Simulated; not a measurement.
# Decaying states in the gap of K2S, part 3 of 4

How good a tunnel barrier is K2S, and along which direction does it leak most?

PBE DFT, plane waves, PAW files (the session's first sound run).

So far, gap on path (eV): step 2 (band edges) 2.05; step 5 (band edges under strain, strain -0.04) 2.49; step 7 (band edges under strain, strain -0.02) 2.26.

### Step 8. Complex bands under strain, strain -0.02

This step: PBE DFT, plane waves, PAW files; complex bands by layer matching along the plane's normal.

The complex bands of the strained cell.

The input, input.yaml:

```yaml
crystal:
  lattice:
    - [5.1966497618, 0.0, 0.0]
    - [2.5983248809, 4.5004307083, 0.0]
    - [0.0, 0.0, 7.293883]
  atoms:
    - { symbol: K, position: [0.6666666667, 0.6666666667, 0.75] }
    - { symbol: K, position: [0.0, 0.0, 0.0] }
    - { symbol: K, position: [0.0, 0.0, 0.5] }
    - { symbol: K, position: [0.3333333333, 0.3333333333, 0.25] }
    - { symbol: S, position: [0.3333333333, 0.3333333333, 0.75] }
    - { symbol: S, position: [0.6666666667, 0.6666666667, 0.25] }
kpoints:
  mp_grid: { grid: [5, 5, 3] }
scf:
  occupations: { method: fixed }
hamiltonian:
  xc: pbe
output:
  eigenvalues: true
  transmission:
    leads: [[0, 0]]
    kpoints: [[0.0, 0.0], [0.5, 0.0]]
    e_range: [-1.0, 3.26]
    de: 0.09
```

Run with:

```
dft run input.yaml --threads 2 --pin off --max-ram 4096MiB --backend cpu --events-out ev --progress --plain --runs-dir out
```

Numbers of over 12 decimals in the logs are rounded to 6 here.

The log of the run:

```text
[...]
Crystal: 6 atoms, lattice volume = 170.583 Å³
Basis set: ecut = 420 eV, 3307 PW (Γ)
Bands: 30, of which v1, the nominal top of the filled ones, is band 24 counted from 1 (23 counted from 0)
Symmetry: 24 space group operations
[...]
k-points: 10 of 75
[...]
SCF iter   1: F=—  HF=-7961.171764 eV  |F-HF|=—  |Δ(HF+E_count)|=         —  Δρ=4.96e-4  dr2=5.31e-4  ethr=1.77e-3  ⟨swp⟩=4.7  Hψ=1090  notcnv=0  defer=35
[...]
SCF iter   6: F=-7961.168421 eV  HF=-7961.168421 eV  |F-HF|=1.00e-9  |Δ(HF+E_count)|=   1.11e-7  Δρ=2.73e-6  dr2=1.03e-8  ethr=2.08e-10  ⟨swp⟩=9.0  Hψ=1414  notcnv=0
SCF 1 converged in 6 iterations: F = -7961.168421 eV  dr2 = 1.03e-8
[...]
transmission: 12 of 24 steps passed
transmission: 24 of 24 steps passed
SCF converged after 6 iterations
Free energy (F): -7961.168421 eV
[...]
Internal energy: -7961.168421 eV  (E = F + TS)
E sigma→0 (E₀):  -7961.168421 eV
Fermi energy:    4.367234 eV
[...]
--- Band table (eV; the first three rows and the last of 10) ---
  k-point 0: bands = [... 20 lower, 3.4502, 3.8291, 3.8291, 4.3672, 6.6321, 8.3793, 8.8899, 8.8899, ... 2 higher]
  k-point 1: bands = [... 20 lower, 3.5326, 3.7202, 3.7202, 3.8063, 7.4013, 8.6449, 9.1743, 9.2690, ... 2 higher]
  k-point 2: bands = [... 20 lower, 3.4892, 3.5478, 3.8616, 4.2001, 7.3807, 8.4843, 8.9980, 9.0747, ... 2 higher]
  k-point 9: bands = [... 20 lower, 3.6102, 3.7919, 3.8067, 3.8675, 8.3575, 8.7409, 9.4433, 9.5753, ... 2 higher]
--- Transmission ---
  basis      : 199 plane waves across, 12 finite elements along
  points     : 2, as listed
[...]
crystal 0  : K4S2, at the sites [0, 0], period 7.2939 Å: whole cells are its period
[...]
channels       : 0.000000e0 a spin
[...]
slowest decay  : 0.2092 /Å at (0.0000, 0.0000)
```

Run time: 5.6 min. Hardware: 2 threads of Arm Neoverse N1, shared host; peak memory 0.62 GiB.

This step gave:

| Quantity | Value |
| --- | --- |
| level to which the leads are filled | 1.132 eV from the Fermi level |
| decay constant at the filling level, zone centre | 0.2092 Å⁻¹ |
| decay constant at the filling level, slowest listed point | 0.2092 Å⁻¹ |

K parallel (0, 0); values up to 1.5 1/Å, a degenerate pair printed once or twice; energies at which all values exceed this have no row. The Im kz of the slowest decaying states by energy, zero at the highest filled level on the SCF mesh:

```
energy (eV)  decay 1 (Å⁻¹)  decay 2 (Å⁻¹)  decay 3 (Å⁻¹)  decay 4 (Å⁻¹)
      -1.00          0.274          0.513          0.711           1.15
      -0.82          0.540          0.699           1.14              -
      -0.55          0.566          0.680           1.13              -
      -0.37          0.302          0.578          0.667           1.12
      -0.19          0.399          0.586          0.654           1.12
      -0.01          0.457          0.593          0.639           1.11
       0.08         0.0842          0.478          0.595          0.632
       0.26          0.142          0.509          0.599          0.617
       0.44          0.173          0.531          0.601          0.602
       0.71          0.199          0.552          0.577          0.603
       0.89          0.207          0.559          0.559          0.603
       1.16          0.209          0.532          0.564          0.601
       1.34          0.205          0.513          0.564          0.599
       1.52          0.195          0.493          0.561          0.597
       1.79          0.169          0.461          0.552          0.591
       1.97          0.140          0.440          0.544          0.587
       2.15         0.0914          0.417          0.534          0.581
       2.42          0.382          0.515          0.573          0.947
       2.60          0.359          0.501          0.566          0.886
       2.78          0.334          0.484          0.559          0.847
       3.05          0.294          0.455          0.546          0.794
       3.23          0.266          0.433          0.537          0.760
```

K parallel (0, 0). The Re kz of states that move upwards by energy, zero at the highest filled level on the SCF mesh:

```
energy (eV)  channel 1 (Å⁻¹)  channel 2 (Å⁻¹)  channel 3 (Å⁻¹)
      -1.00            0.364                -                -
      -0.82           -0.397            0.313            0.313
      -0.73           -0.409           -0.409           -0.356
      -0.55           -0.283          -0.0888          -0.0888
      -0.46           -0.249                -                -
      -0.28           -0.180                -                -
      -0.10           -0.101                -                -
      -0.01          -0.0307                -                -
       0.17                -                -                -
       0.35                -                -                -
       0.44                -                -                -
       0.62                -                -                -
       0.71                -                -                -
       0.89                -                -                -
       1.07                -                -                -
       1.16                -                -                -
       1.34                -                -                -
       1.52                -                -                -
       1.61                -                -                -
       1.79                -                -                -
       1.88                -                -                -
       2.06                -                -                -
       2.24                -                -                -
       2.33           0.0720                -                -
       2.51            0.146                -                -
       2.69            0.199                -                -
       2.78            0.224                -                -
       2.96            0.269                -                -
       3.05            0.291                -                -
       3.23            0.333                -                -
```

K parallel (0.5, 0); values up to 1.5 1/Å, a degenerate pair printed once or twice; energies at which all values exceed this have no row. Im kz of the slowest decaying states against energy, zero at the highest filled level on the SCF mesh:

```
energy (eV)  decay 1 (Å⁻¹)  decay 2 (Å⁻¹)  decay 3 (Å⁻¹)  decay 4 (Å⁻¹)
      -1.00          0.384          0.875           1.06           1.07
      -0.73         0.0874          0.157          0.387          0.736
      -0.37          0.202          0.458          0.459          0.925
      -0.10          0.331          0.479          0.638          0.974
      -0.01          0.355          0.484          0.667          0.961
       0.17          0.393          0.491          0.705          0.928
       0.53          0.438          0.496          0.746          0.862
       0.80          0.457          0.495          0.759          0.817
       1.16          0.470          0.486          0.764          0.765
       1.43          0.472          0.475          0.730          0.761
       1.70          0.459          0.469          0.697          0.755
       2.06          0.430          0.459          0.656          0.744
       2.33          0.400          0.447          0.626          0.740
       2.60          0.363          0.430          0.597          0.714
       2.96          0.293          0.402          0.559          0.676
       3.23          0.216          0.374          0.529          0.643
```

At the listed wavevectors the last open channel is at -0.01 eV and the next at +2.33 eV on the grid. At +1.16 eV, the grid energy nearest the filling level (the middle of the gap on the SCF mesh), the slowest state at the listed wavevectors decays with κ = 0.209 Å⁻¹, its amplitude falling by e over 4.8 Å; the first such run, plane (001), gave 0.202 Å⁻¹.

### Step 9. Band edges under strain, strain 0.02

This step: PBE DFT, plane waves, PAW files.

The edges again under strain +0.02, with the ions at fixed fractions.

Changes to input.yaml since step 8:

```diff
@@ -2,4 +2,4 @@
   lattice:
-    - [5.1966497618, 0.0, 0.0]
-    - [2.5983248809, 4.5004307083, 0.0]
+    - [5.4087579154, 0.0, 0.0]
+    - [2.7043789577, 4.6841217577, 0.0]
     - [0.0, 0.0, 7.293883]
@@ -14,2 +14,3 @@
   mp_grid: { grid: [5, 5, 3] }
+  band_path: { path: [VBM, CBM], npoints: 30 }
 scf:
@@ -20,6 +21 @@
   eigenvalues: true
-  transmission:
-    leads: [[0, 0]]
-    kpoints: [[0.0, 0.0], [0.5, 0.0]]
-    e_range: [-1.0, 3.26]
-    de: 0.09
```

The log of the run:

```text
[...]
Crystal: 6 atoms, lattice volume = 184.793 Å³
Basis set: ecut = 420 eV, 3559 PW (Γ)
Bands: 30, of which v1, the nominal top of the filled ones, is band 24 counted from 1 (23 counted from 0)
Symmetry: 24 space group operations
[...]
k-points: 10 of 75
[...]
--- Band table (eV; the first three rows and the last of 10) ---
  k-point 0: bands = [... 20 lower, 2.9559, 3.3072, 3.3072, 3.8338, 5.6892, 7.8975, 8.2912, 8.3138, ... 2 higher]
  k-point 1: bands = [... 20 lower, 3.0314, 3.2053, 3.2053, 3.2928, 6.4326, 7.6554, 8.6419, 8.6455, ... 2 higher]
  k-point 2: bands = [... 20 lower, 2.9928, 3.0263, 3.3232, 3.6921, 6.4113, 7.8947, 8.1763, 8.4665, ... 2 higher]
  k-point 9: bands = [... 20 lower, 3.0272, 3.2478, 3.3147, 3.3803, 7.5313, 7.9690, 8.7476, 8.8377, ... 2 higher]
[key lines of the parts left out:]
SCF converged after 6 iterations
Free energy (F): -7961.170314 eV
Fermi energy:    3.833757 eV
```

Run time: 40 s. Hardware: 2 threads; peak memory 0.38 GiB.

The searched edges give 1.86 eV, as on the mesh.

Between step 5 and this run (strain 0.02) the value for the gap on path moves from 2.49 eV to 1.86 eV. That is -105 meV per 1 % of strain between these two points.

### Step 10. Complex bands under strain, strain 0.02

This step: PBE DFT, plane waves, PAW files; complex bands by layer matching along the plane's normal.

The complex bands of the strained cell.

Changes to input.yaml since step 9:

```diff
@@ -14,3 +14,2 @@
   mp_grid: { grid: [5, 5, 3] }
-  band_path: { path: [VBM, CBM], npoints: 30 }
 scf:
@@ -21 +20,6 @@
   eigenvalues: true
+  transmission:
+    leads: [[0, 0]]
+    kpoints: [[0.0, 0.0], [0.5, 0.0]]
+    e_range: [-1.0, 2.86]
+    de: 0.08
```

The log of the run:

```text
[...]
Crystal: 6 atoms, lattice volume = 184.793 Å³
Basis set: ecut = 420 eV, 3559 PW (Γ)
Bands: 30, of which v1, the nominal top of the filled ones, is band 24 counted from 1 (23 counted from 0)
Symmetry: 24 space group operations
[...]
k-points: 10 of 75
[...]
k-point 9: bands = [... 20 lower, 3.0272, 3.2478, 3.3147, 3.3803, 7.5313, 7.9690, 8.7476, 8.8377, ... 2 higher]
--- Transmission ---
  basis      : 223 plane waves across, 12 finite elements along
  points     : 2, as listed
[...]
crystal 0  : K4S2, at the sites [0, 0], period 7.2939 Å: whole cells are its period
[...]
channels       : 0.000000e0 a spin
[...]
slowest decay  : 0.1939 /Å at (0.0000, 0.0000)
[key lines of the parts left out:]
SCF converged after 6 iterations
Free energy (F): -7961.170314 eV
Fermi energy:    3.833757 eV
```

Wall time 5.4 min (2 threads); peak memory 0.67 GiB.

K parallel (0, 0); values up to 1.5 1/Å, a degenerate pair printed once or twice; energies at which all values exceed this have no row. The Im kz of the slowest decaying states by energy, zero at the highest filled level on the SCF mesh:

```
energy (eV)  decay 1 (Å⁻¹)  decay 2 (Å⁻¹)  decay 3 (Å⁻¹)  decay 4 (Å⁻¹)
      -1.00          0.346          0.459          0.693           1.11
      -0.84          0.496          0.681           1.11           1.46
      -0.68          0.519          0.670           1.10           1.45
      -0.52         0.0674          0.536          0.658           1.10
      -0.36          0.308          0.548          0.645           1.09
      -0.20          0.398          0.558          0.632           1.09
      -0.04          0.454          0.565          0.619           1.08
       0.04         0.0604          0.474          0.567          0.612
       0.20          0.127          0.505          0.572          0.598
       0.36          0.159          0.528          0.575          0.584
       0.52          0.178          0.544          0.569          0.577
       0.68          0.189          0.554          0.555          0.578
       0.84          0.194          0.538          0.562          0.579
       1.00          0.193          0.522          0.567          0.578
       1.16          0.186          0.506          0.568          0.577
       1.32          0.174          0.489          0.568          0.575
       1.48          0.154          0.472          0.566          0.572
       1.64          0.123          0.455          0.561          0.569
       1.80         0.0652          0.438          0.555          0.565
       1.88          0.430          0.552          0.563          0.904
       2.04          0.413          0.544          0.558          0.878
       2.20          0.396          0.534          0.553          0.853
       2.36          0.378          0.523          0.547          0.828
       2.52          0.361          0.510          0.541          0.803
       2.68          0.342          0.496          0.534          0.777
       2.84          0.323          0.480          0.526          0.751
```

At the listed wavevectors the last open channel is at -0.04 eV and the next at +1.88 eV on the grid. At +0.92 eV, the grid energy nearest the filling level (the middle of the gap on the SCF mesh), the slowest state at the listed wavevectors decays with κ = 0.194 Å⁻¹, its amplitude falling by e over 5.2 Å; the first such run, plane (001), gave 0.202 Å⁻¹.

### Step 11. Band edges under strain, strain 0.04

This step: PBE DFT, plane waves, PAW files.

The edges again under strain +0.04, with the ions at fixed fractions.

Changes to input.yaml since step 10:

```diff
@@ -2,4 +2,4 @@
   lattice:
-    - [5.4087579154, 0.0, 0.0]
-    - [2.7043789577, 4.6841217577, 0.0]
+    - [5.5148119921, 0.0, 0.0]
+    - [2.7574059961, 4.7759672823, 0.0]
     - [0.0, 0.0, 7.293883]
@@ -14,2 +14,3 @@
   mp_grid: { grid: [5, 5, 3] }
+  band_path: { path: [VBM, CBM], npoints: 30 }
 scf:
@@ -20,6 +21 @@
   eigenvalues: true
-  transmission:
-    leads: [[0, 0]]
-    kpoints: [[0.0, 0.0], [0.5, 0.0]]
-    e_range: [-1.0, 2.86]
-    de: 0.08
```

The log of the run:

```text
[...]
Crystal: 6 atoms, lattice volume = 192.110 Å³
Basis set: ecut = 420 eV, 3715 PW (Γ)
Bands: 30, of which v1, the nominal top of the filled ones, is band 24 counted from 1 (23 counted from 0)
Symmetry: 24 space group operations
[...]
k-points: 10 of 75
[...]
--- Band table (eV; the first three rows and the last of 10) ---
  k-point 0: bands = [... 20 lower, 2.7337, 3.0732, 3.0732, 3.5896, 5.2600, 7.6634, 7.8490, 8.0492, ... 2 higher]
  k-point 1: bands = [... 20 lower, 2.8063, 2.9743, 2.9743, 3.0581, 5.9946, 7.2072, 8.3506, 8.3506, ... 2 higher]
  k-point 2: bands = [... 20 lower, 2.7708, 2.7925, 3.0842, 3.4588, 5.9665, 7.5960, 7.8052, 8.1878, ... 2 higher]
  k-point 9: bands = [... 20 lower, 2.7707, 2.9957, 3.0975, 3.1645, 7.1375, 7.6024, 8.4179, 8.4846, ... 2 higher]
[key lines of the parts left out:]
SCF converged after 6 iterations
Free energy (F): -7961.093864 eV
Fermi energy:    3.589595 eV
```

Run time: 31 s. Hardware: 2 threads; peak memory 0.38 GiB; 21 s of CPU time.

The searched edges give 1.67 eV, as on the mesh.

For the gap on path, step 5 gave 2.49 eV; this run, with strain 0.04, gives 1.67 eV. That is -102 meV per 1 % of strain between these two points.

### Step 12. Side by side

Times are for 2 threads of Arm Neoverse N1, shared host. The runs compared:

```
no.  strain  gap on the k-mesh (eV)  time  memory (GiB)
  1   -0.04                   2.487  52 s          0.36
  2   -0.02                   2.265  46 s          0.37
  3    0.02                   1.855  40 s          0.38
  4    0.04                   1.670  31 s          0.38
```

[end of part 3 of 4]

[Logs are printed without paths, hosts, clocks, repeated set-up lines and the standing remarks that a program may print on its own settings, such as how far it seeks lower states.]

[Hosts, paths, dates, database ids (printed as entryN), source tags and the programs' standing remarks are cut or masked in the printed files.]
